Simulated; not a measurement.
**Strain and the band edges of TiO2**

Wanted: volume and shear deformation potentials of TiO2, with elastic constants from the same runs. The cell was relaxed beforehand at this level; its volume lies 18.7 % over that of the starting entry.

Calculated with an electronic-structure code; DFT PBEsol, scalar-relativistic, plane waves, PAW; PAW set soft_1.

### Step 1. Starting point

Symmetry: P3_121, No. 152, trigonal system. Conventional cell: a = 5.704 Å, b = 5.704 Å, c = 6.263 Å, α = 90.00°, β = 90.00°, γ = 120.00°. Ti has 4 O at 1.81 Å nearest. O has 2 Ti at 1.81 Å nearest. Farther neighbours and most contacts between anions are not listed.

### Step 2. Tighter thresholds

The runs that follow take small differences, which need a base closer to rest than an ordinary relaxation gives.

Input file input.yaml:

```yaml
crystal:
  lattice:
    - [5.703982366, 0.0, 0.0]
    - [-2.851991183, 4.9397936317, 0.0]
    - [0.0, 0.0, 6.263151749]
  atoms:
    - { symbol: Ti, position: [0.4952657232, 0.0, 0.3333333333] }
    - { symbol: Ti, position: [0.0, 0.4952657232, 0.6666666667] }
    - { symbol: Ti, position: [0.5047342768, 0.5047342768, 0.0] }
    - { symbol: O, position: [0.4252992909, 0.2215134683, 0.1734306736] }
    - { symbol: O, position: [0.7784865317, 0.2037858226, 0.5067640069] }
    - { symbol: O, position: [0.7962141774, 0.5747007091, 0.8400973402] }
    - { symbol: O, position: [0.2215134683, 0.4252992909, 0.8265693264] }
    - { symbol: O, position: [0.2037858226, 0.7784865317, 0.4932359931] }
    - { symbol: O, position: [0.5747007091, 0.7962141774, 0.1599026598] }
kpoints:
  mp_grid: { grid: [6, 6, 4] }
hamiltonian:
  xc: pbesol
  pseudopotentials: { kind: paw, paw: { folder: soft_1 }, xc_functional: pbe }
scf:
  occupations: { method: fixed }
output:
  forces: true
  stress: true
  eigenvalues: true
basis:
  ecutwfc: 600.0
relax:
  adjacent_minimum: "off"
  f_tol: 0.001
  max_steps: 60
  cell: { stress_tol: 0.01 }
```

The run is started by

```sh
> dft run input.yaml --threads 8 --pin off --max-ram 16384MiB --backend cpu --events-out ev --progress --plain --runs-dir out
```

Numbers of over 12 decimals in the logs are rounded to 6 here.

Output:

```text
Engine: dft, aarch64-unknown-linux-gnu
Pseudopotentials: kind: paw
Pseudopotential: Ti, paw, valence charge 12, recommended cutoff 420 eV (normal), soft_1/Ti.paw
Pseudopotential: O, paw, valence charge 6, recommended cutoff 420 eV (normal), soft_1/O.paw
Functional definition: PBEsol
  exchange = pbesol_x
  correlation = pbesol_c
Crystal: 9 atoms, lattice volume = 176.474 Å³
[...]
- { symbol: Ti, position: [5.551353720633465e-17, 0.495278, 0.666667] }
    - { symbol: Ti, position: [0.504722, 0.504722, 0] }
    - { symbol: O, position: [0.425293, 0.221492, 0.173419] }
    - { symbol: O, position: [0.778508, 0.203801, 0.506752] }
    - { symbol: O, position: [0.796199, 0.574707, 0.840086] }
    - { symbol: O, position: [0.221492, 0.425293, 0.826581] }
    - { symbol: O, position: [0.203801, 0.778508, 0.493248] }
    - { symbol: O, position: [0.574707, 0.796199, 0.159914] }
[key lines of the parts left out:]
SCF converged after 5 iterations
Free energy (F): -10798.550458 eV
Fermi energy:    0.761376 eV
P = ⅓ Tr σ = -0.0055 GPa (-0.055 kbar)
```

Wall time 14 s (8 threads of Arm Neoverse V1, shared host); peak memory 1 GiB.

Little changed from the start: no atom moved by 0.005 Å and no cell edge by 0.1 %.

Numbers from this step:

```yaml
free_energy: -10798.5505 eV
pressure: -0.005524 GPa
energy_per_atom: -1199.8389 eV
volume_per_atom: 19.61 Å³/atom
vbm_k: 0, 0, -0.5
cbm_k: 0, 0, 0
gap_on_the_ground_state_mesh: 3.438 eV
direct_gap_on_the_ground_state_mesh: 3.518 eV
```

### Step 3. Curvature at the band edges

The curvature is taken from levels at small steps around each extremum, in 13 directions and at two step lengths.

Input file input.yaml:

```yaml
crystal:
  lattice:
    - [5.7037877729, 0.0, 0.0]
    - [-2.8518938864, 4.9396251091, 0.0]
    - [0.0, 0.0, 6.2629536986]
  atoms:
    - { symbol: Ti, position: [0.495278005, 0.0, 0.3333333333] }
    - { symbol: Ti, position: [0.0, 0.495278005, 0.6666666667] }
    - { symbol: Ti, position: [0.504721995, 0.504721995, 0.0] }
    - { symbol: O, position: [0.4252932603, 0.221492005, 0.1734188884] }
    - { symbol: O, position: [0.778507995, 0.2038012553, 0.5067522217] }
    - { symbol: O, position: [0.7961987447, 0.5747067397, 0.8400855551] }
    - { symbol: O, position: [0.221492005, 0.4252932603, 0.8265811116] }
    - { symbol: O, position: [0.2038012553, 0.778507995, 0.4932477783] }
    - { symbol: O, position: [0.5747067397, 0.7961987447, 0.1599144449] }
kpoints:
  mp_grid: { grid: [6, 6, 4] }
hamiltonian:
  xc: pbesol
  pseudopotentials: { kind: paw, paw: { folder: soft_1 }, xc_functional: pbe }
scf:
  occupations: { method: gaussian, width: 0.01 }
  n_extra_bands: 15
output:
  eigenvalues: true
  eigenstates:
    kpoints:
      - [0.0, 0.0, 0.0]
      - [0.007262288, -0.003631144, 0.0]
      - [0.0, 0.006289326, 0.0]
      - [0.0, 0.0, 0.00797424]
      - [0.005135213, 0.001879618, 0.0]
      - [0.005135213, -0.007014832, 0.0]
      - [0.005135213, -0.002567607, 0.005638639]
      - [0.005135213, -0.002567607, -0.005638639]
      [... 257 more points cut here ...]
basis:
  ecutwfc: 600.0
checkpoint:
  read: start.run
  write: ck
  compress: false
  write_wavefunctions: false
  write_every: 100000
```

Output:

```text
Warning: checkpoint.read: basis.xc_grid differs: saved 2, current 1 (points along each axis for each point of the dense box; where the key is left out runs that use forces, runs that use the stress, dielectric runs by a finite field, finite-displacement phonons, runs of phonons.displacement_patterns under a GGA or a meta-GGA, phonons by method: dfpt, dielectric runs by the response, runs on support functions, runs on [...]
[...]
--- Band table (eV; the first three rows and the last of 24) ---
  k-point 0: bands = [... 32 lower, -0.1316, 0.4475, 0.4475, 0.5690, 4.1993, 4.9012, 4.9012, 5.4957, ... 11 higher]
  k-point 1: bands = [... 32 lower, 0.3025, 0.4565, 0.6515, 0.6682, 4.3524, 4.4838, 5.0123, 5.2366, ... 11 higher]
  k-point 2: bands = [... 32 lower, 0.2577, 0.7177, 0.7614, 0.7614, 4.2794, 4.6984, 4.6984, 5.0913, ... 11 higher]
  k-point 23: bands = [... 32 lower, -0.0469, 0.1698, 0.1698, 0.3691, 5.0188, 5.2640, 5.2640, 5.5309, ... 11 higher]
[key lines of the parts left out:]
SCF converged after 2 iterations
Free energy (F): -10798.550869 eV
Fermi energy:    2.480370 eV
```

The job ended after 55 s (8 threads; peak memory 2.3 GiB; 7.3 min of CPU time).

Numbers from this step:

```
free energy                     : -10798.5509 eV
energy per atom                 : -1199.8390 eV
gap                             : 3.438 eV
least direct gap at the extrema : 3.518 eV
```

Principal masses from central differences at 0.008 and 0.03 1/Å; none where several bands meet, where no mass tensor could be fitted or where the gap at the point is too small for a parabola. Band extrema:

| band | point | k1 | k2 | k3 | valleys in the zone | degeneracy | E - E_VBM (eV) | direct gap there (eV) | m1 (m_e) | m2 (m_e) | m3 (m_e) | DOS mass of one valley (m_e) | conductivity mass (m_e) | non-parabolicity (1/eV) |
| --- | --- | --- | --- | --- | --- | --- | --- | --- | --- | --- | --- | --- | --- | --- |
| conduction | Γ | 0 | 0 | 0 | 1 | 1 | 3.438 | 3.63 | 1.05 | 1.05 | 1.44 | 1.17 | 1.15 | - |
| conduction | A | 0 | 0 | -0.5 | 1 | 1 | 3.518 | 3.518 | 1.06 | 1.48 | 1.48 | 1.32 | 1.31 | - |
| conduction | K | 0.3333 | 0.3333 | 0 | 2 | 1 | 3.651 | 3.742 | 0.825 | 1.59 | 1.59 | 1.28 | 1.21 | - |
| valence | A | 0 | 0 | -0.5 | 1 | 2 | 0 | 3.518 | - | - | - | - | - | - |
| valence | M | 0 | -0.5 | 0 | 3 | 1 | -0.0352 | 3.812 | 1.29 | 2.02 | 3.01 | 1.99 | 1.87 | - |

The refined gap is 3.438 eV, within a few meV of the value on the ground-state mesh.

### Step 4. Strained cell: uniform, +0.5 %

Uniform scaling of the cell gives the volume potentials and the stiffness against it.

The cell differs from the one that the last finished run ended in (a 5.704 → 5.732 Å, b 5.704 → 5.732 Å, c 6.263 → 6.294 Å).

Input file input.yaml:

```yaml
crystal:
  lattice:
    - [5.7323067117, 0.0, 0.0]
    - [-2.8661533559, 4.9643232346, 0.0]
    - [0.0, 0.0, 6.2942684671]
  atoms:
    - { symbol: Ti, position: [0.495278005, 0.0, 0.3333333333] }
    - { symbol: Ti, position: [0.0, 0.495278005, 0.6666666667] }
    - { symbol: Ti, position: [0.504721995, 0.504721995, 0.0] }
    - { symbol: O, position: [0.4252932603, 0.221492005, 0.1734188884] }
    - { symbol: O, position: [0.778507995, 0.2038012553, 0.5067522217] }
    - { symbol: O, position: [0.7961987447, 0.5747067397, 0.8400855551] }
    - { symbol: O, position: [0.221492005, 0.4252932603, 0.8265811116] }
    - { symbol: O, position: [0.2038012553, 0.778507995, 0.4932477783] }
    - { symbol: O, position: [0.5747067397, 0.7961987447, 0.1599144449] }
kpoints:
  mp_grid: { grid: [3, 3, 4] }
hamiltonian:
  xc: pbesol
  pseudopotentials: { kind: paw, paw: { folder: soft_1 }, xc_functional: pbe }
scf:
  occupations: { method: gaussian, width: 0.01 }
  n_extra_bands: 10
output:
  forces: true
  stress: true
  eigenvalues: true
  eigenstates:
    kpoints:
      - [0.0, 0.0, 0.0]
      - [0.0, 0.0, 0.5]
      - [0.333333333, 0.333333333, 0.0]
      - [0.0, 0.0, 0.5]
  write_potential: true
  volumetric_format: npy
basis:
  ecutwfc: 600.0
relax:
  adjacent_minimum: "off"
  f_tol: 0.002
  max_steps: 30
```

Output:

```text
[...]
- { symbol: Ti, position: [-5.551115123125783e-17, 0.500035, 0.666667] }
    - { symbol: Ti, position: [0.499965, 0.499965, 0] }
    - { symbol: O, position: [0.427997, 0.213948, 0.166638] }
    - { symbol: O, position: [0.786052, 0.214049, 0.499971] }
    - { symbol: O, position: [0.785951, 0.572003, 0.833304] }
    - { symbol: O, position: [0.213948, 0.427997, 0.833362] }
    - { symbol: O, position: [0.214049, 0.786052, 0.500029] }
    - { symbol: O, position: [0.572003, 0.785951, 0.166696] }
[key lines of the parts left out:]
SCF converged after 3 iterations
Free energy (F): -10798.541129 eV
Fermi energy:    2.354077 eV
P = ⅓ Tr σ = -1.0446 GPa (-10.446 kbar)
```

The job ended after 17 s (8 threads; peak memory 0.91 GiB).

The steps of the relaxation:

| step | energy less that of the first step (eV) | largest force component (eV/Å) |
| --- | --- | --- |
| 1 | 0.0000 | 0.1006 |
| 2 | -0.0034 | 0.0530 |
| 3 | -0.0051 | 0.0091 |
| 4 | -0.0066 | 0.0053 |
| 5 | -0.0067 | 0.0118 |
| 6 | -0.0066 | 0.0399 |
| 7 | -0.0068 | 0.0003 |
| 8 | -0.0068 | 0.0003 |

Relaxation step 6 was tried and not accepted.

The run keeps the 6 symmetry operations that it works with, so distortions that break them were not tested.

The atoms that moved most (Å):

| atom | dx | dy | dz | length |
| --- | --- | --- | --- | --- |
| O7 | -0.051 | 0.013 | 0.043 | 0.068 |
| O4 | 0.037 | -0.037 | -0.043 | 0.068 |
| O5 | 0.014 | 0.051 | -0.043 | 0.068 |
| O8 | 0.037 | 0.037 | 0.043 | 0.068 |
| O9 | 0.014 | -0.051 | 0.043 | 0.068 |
| O6 | -0.051 | -0.013 | -0.043 | 0.068 |
| Ti1 | 0.027 | 0.000 | 0.000 | 0.027 |
| Ti3 | -0.014 | -0.024 | 0.000 | 0.027 |

The relaxed structure:

```xyz
9
Lattice="5.7323 0.0000 0.0000 -2.8662 4.9643 0.0000 0.0000 0.0000 6.2943" Properties=species:S:1:pos:R:3 pbc="T T T"
Ti    2.8664    0.0000    2.0981
Ti   -1.4332    2.4823    4.1962
Ti    1.4330    2.4820    0.0000
O     1.8402    1.0621    1.0489
O     3.8924    1.0626    3.1470
O     2.8659    2.8396    5.2450
O    -0.0003    2.1247    5.2454
O    -1.0260    3.9022    3.1473
O     1.0262    3.9017    1.0492
```

A gap read on the k-mesh alone can miss the band edges.

From the run's Fermi level; bands 1 to 36 are filled. Levels at the listed points:

| k1 | k2 | k3 | band 34 (eV) | band 35 (eV) | band 36 (eV) | band 37 (eV) | band 38 (eV) | band 39 (eV) |
| --- | --- | --- | --- | --- | --- | --- | --- | --- |
| 0 | 0 | 0 | -2.002 | -2.002 | -1.88 | 1.689 | 2.418 | 2.418 |
| 0 | 0 | 0.5 | -1.736 | -1.689 | -1.689 | 1.749 | 2.19 | 2.19 |
| 0.3333 | 0.3333 | 0 | -2.14 | -2.14 | -1.778 | 1.907 | 2.474 | 2.474 |
| 0 | 0 | 0.5 | -1.736 | -1.689 | -1.689 | 1.749 | 2.19 | 2.19 |

The pressure is -1.04 GPa.

### Step 5. Strained cell: uniform, -0.5 %

The opposite sign, so that central differences cancel the even orders.

The cell differs from the one that the last finished run ended in (a 5.732 → 5.675 Å, b 5.732 → 5.675 Å, c 6.294 → 6.232 Å).

input.yaml, as its differences from that of step 4:

```diff
@@ -2,5 +2,5 @@
   lattice:
-    - [5.7323067117, 0.0, 0.0]
-    - [-2.8661533559, 4.9643232346, 0.0]
-    - [0.0, 0.0, 6.2942684671]
+    - [5.675268834, 0.0, 0.0]
+    - [-2.837634417, 4.9149269835, 0.0]
+    - [0.0, 0.0, 6.2316389301]
   atoms:
```

Output:

```text
[...]
Crystal: 9 atoms, lattice volume = 173.822 Å³
Basis set: ecut = 600 eV, 5773 PW (Γ), exchange–correlation on 96×96×100 points (8 copies of the dense FFT grid, shifted against one another)
Bands: 46, of which v1, the nominal top of the filled ones, is band 36 counted from 1 (35 counted from 0)
Symmetry: 6 space group operations
[...]
- { symbol: Ti, position: [-1.1102230246251565e-16, 0.486274, 0.666667] }
    - { symbol: Ti, position: [0.513726, 0.513726, 0] }
    - { symbol: O, position: [0.424043, 0.237682, 0.186181] }
    - { symbol: O, position: [0.762318, 0.186361, 0.519515] }
    - { symbol: O, position: [0.813639, 0.575957, 0.852848] }
    - { symbol: O, position: [0.237682, 0.424043, 0.813819] }
    - { symbol: O, position: [0.186361, 0.762318, 0.480485] }
    - { symbol: O, position: [0.575957, 0.813639, 0.147152] }
[key lines of the parts left out:]
SCF converged after 7 iterations
Free energy (F): -10798.547485 eV
Fermi energy:    2.605253 eV
P = ⅓ Tr σ = 0.1099 GPa (1.099 kbar)
```

Run time: 15 s. Hardware: 8 threads; peak memory 0.88 GiB; 1.8 min of CPU time.

The steps of the relaxation:

| step | energy less that of the first step (eV) | largest force component (eV/Å) |
| --- | --- | --- |
| 1 | 0.0000 | 0.1065 |
| 2 | -0.0035 | 0.0608 |
| 3 | -0.0056 | 0.0120 |
| 4 | -0.0123 | 0.0159 |
| 5 | -0.0135 | 0.0029 |
| 6 | -0.0134 | 0.0136 |
| 7 | -0.0135 | 0.0004 |

Relaxation step 6 was tried and not accepted.

Forces are held to the 6 operations that the run works with; a distortion that breaks them can't arise in this run.

The atoms that moved most (Å):

| atom | dx | dy | dz | length |
| --- | --- | --- | --- | --- |
| O4 | -0.053 | 0.080 | 0.080 | 0.124 |
| O6 | 0.095 | 0.006 | 0.080 | 0.124 |
| O9 | -0.042 | 0.086 | -0.080 | 0.124 |
| O8 | -0.053 | -0.080 | -0.080 | 0.124 |
| O5 | -0.042 | -0.086 | 0.080 | 0.124 |
| O7 | 0.095 | -0.006 | -0.080 | 0.124 |
| Ti2 | 0.026 | -0.044 | 0.000 | 0.051 |
| Ti3 | 0.026 | 0.044 | 0.000 | 0.051 |

The relaxed structure:

```cif
data_structure
_symmetry_space_group_name_H-M 'P 1'
_symmetry_Int_Tables_number 1
_cell_length_a 5.6753
_cell_length_b 5.6753
_cell_length_c 6.2316
_cell_angle_alpha 90.000
_cell_angle_beta 90.000
_cell_angle_gamma 120.000
_cell_volume 173.82
loop_
_atom_site_label
_atom_site_type_symbol
_atom_site_fract_x
_atom_site_fract_y
_atom_site_fract_z
_atom_site_occupancy
Ti1 Ti 0.48627 0.00000 0.33333 1
Ti2 Ti 0.00000 0.48627 0.66667 1
Ti3 Ti 0.51373 0.51373 0.00000 1
O4 O 0.42404 0.23768 0.18618 1
O5 O 0.76232 0.18636 0.51951 1
O6 O 0.81364 0.57596 0.85285 1
O7 O 0.23768 0.42404 0.81382 1
O8 O 0.18636 0.76232 0.48049 1
O9 O 0.57596 0.81364 0.14715 1
```

From the run's Fermi level; bands 1 to 36 are filled. Levels at the listed points:

| k1 | k2 | k3 | band 34 (eV) | band 35 (eV) | band 36 (eV) | band 37 (eV) | band 38 (eV) | band 39 (eV) |
| --- | --- | --- | --- | --- | --- | --- | --- | --- |
| 0 | 0 | 0 | -2.05 | -2.05 | -1.946 | 1.743 | 2.424 | 2.424 |
| 0 | 0 | 0.5 | -1.77 | -1.743 | -1.743 | 1.801 | 2.22 | 2.22 |
| 0.3333 | 0.3333 | 0 | -2.165 | -2.165 | -1.825 | 1.931 | 2.5 | 2.5 |
| 0 | 0 | 0.5 | -1.77 | -1.743 | -1.743 | 1.801 | 2.22 | 2.22 |

The pressure is 0.11 GPa.

### Step 6. Strained cell: along x, +0.5 %

A stretch along x gives the potentials and stresses for that axis.

The cell differs from the one that the last finished run ended in (a 5.675 → 5.732 Å, b 5.675 → 5.711 Å, c 6.232 → 6.263 Å).

input.yaml, as its differences from that of step 5:

```diff
@@ -2,5 +2,5 @@
   lattice:
-    - [5.675268834, 0.0, 0.0]
-    - [-2.837634417, 4.9149269835, 0.0]
-    - [0.0, 0.0, 6.2316389301]
+    - [5.7323067117, 0.0, 0.0]
+    - [-2.8661533559, 4.9396251091, 0.0]
+    - [0.0, 0.0, 6.2629536986]
   atoms:
```

Output:

```text
[...]
Crystal: 9 atoms, lattice volume = 177.338 Å³
Basis set: ecut = 600 eV, 5937 PW (Γ), exchange–correlation on 96×96×108 points (8 copies of the dense FFT grid, shifted against one another)
Bands: 46, of which v1, the nominal top of the filled ones, is band 36 counted from 1 (35 counted from 0)
Symmetry: 2 space group operations
[...]
- { symbol: Ti, position: [-4.0096592165111966e-5, 0.499980, 0.667254] }
    - { symbol: Ti, position: [0.499979, 0.500020, -0.000587275] }
    - { symbol: O, position: [0.426239, 0.212962, 0.166499] }
    - { symbol: O, position: [0.786780, 0.212810, 0.500237] }
    - { symbol: O, position: [0.786904, 0.574062, 0.833209] }
    - { symbol: O, position: [0.212841, 0.425938, 0.833458] }
    - { symbol: O, position: [0.213278, 0.787038, 0.500167] }
    - { symbol: O, position: [0.573971, 0.787190, 0.166430] }
[key lines of the parts left out:]
SCF converged after 7 iterations
Free energy (F): -10798.548040 eV
Fermi energy:    2.437438 eV
P = ⅓ Tr σ = -0.2492 GPa (-2.492 kbar)
```

Run time: 22 s. Hardware: 8 threads; peak memory 0.94 GiB; 2.8 min of CPU time.

Step by step:

| step | energy less that of the first step (eV) | largest force component (eV/Å) |
| --- | --- | --- |
| 1 | 0.0000 | 0.1388 |
| 2 | -0.0008 | 0.0512 |
| 3 | -0.0015 | 0.0049 |
| 4 | -0.0016 | 0.0226 |
| 5 | -0.0017 | 0.0071 |
| 6 | -0.0018 | 0.0060 |
| 7 | -0.0018 | 0.0005 |

Forces are held to the 2 operations that the run works with; a distortion that breaks them can't arise in this run.

The atoms that moved most (Å):

| atom | dx | dy | dz | length |
| --- | --- | --- | --- | --- |
| O8 | 0.030 | 0.042 | 0.043 | 0.067 |
| O4 | 0.030 | -0.042 | -0.043 | 0.067 |
| O7 | -0.051 | 0.003 | 0.043 | 0.067 |
| O6 | -0.051 | -0.003 | -0.043 | 0.067 |
| O5 | 0.022 | 0.044 | -0.041 | 0.064 |
| O9 | 0.022 | -0.044 | 0.041 | 0.064 |
| Ti1 | 0.027 | 0.000 | 0.000 | 0.027 |
| Ti2 | -0.014 | 0.023 | 0.004 | 0.027 |

The relaxed structure:

```xyz
9
Lattice="5.7323 0.0000 0.0000 -2.8662 4.9396 0.0000 0.0000 0.0000 6.2630" Properties=species:S:1:pos:R:3 pbc="T T T"
Ti    2.8664    0.0000    2.0877
Ti   -1.4333    2.4697    4.1790
Ti    1.4329    2.4699   -0.0037
O     1.8330    1.0520    1.0428
O     3.9001    1.0512    3.1330
O     2.8654    2.8357    5.2183
O    -0.0007    2.1040    5.2199
O    -1.0332    3.8877    3.1325
O     1.0340    3.8884    1.0423
```

From the run's Fermi level; bands 1 to 36 are filled. Levels at the listed points:

| k1 | k2 | k3 | band 34 (eV) | band 35 (eV) | band 36 (eV) | band 37 (eV) | band 38 (eV) | band 39 (eV) |
| --- | --- | --- | --- | --- | --- | --- | --- | --- |
| 0 | 0 | 0 | -2.027 | -2.022 | -1.903 | 1.709 | 2.418 | 2.425 |
| 0 | 0 | 0.5 | -1.753 | -1.71 | -1.709 | 1.788 | 2.208 | 2.21 |
| 0.3333 | 0.3333 | 0 | -2.158 | -2.151 | -1.8 | 1.926 | 2.502 | 2.505 |
| 0 | 0 | 0.5 | -1.753 | -1.71 | -1.709 | 1.788 | 2.208 | 2.21 |

(Continued in part 2 of 2.)

[Launcher and loader lines and one remark on files are left out of these logs.]

[Logs are printed without paths, hosts, clocks, repeated set-up lines and the standing remarks that a program may print on its own settings, such as how far it seeks lower states.]

[Hosts, paths, dates, database ids (printed as entryN), source tags and the programs' standing remarks are cut or masked in the printed files.]
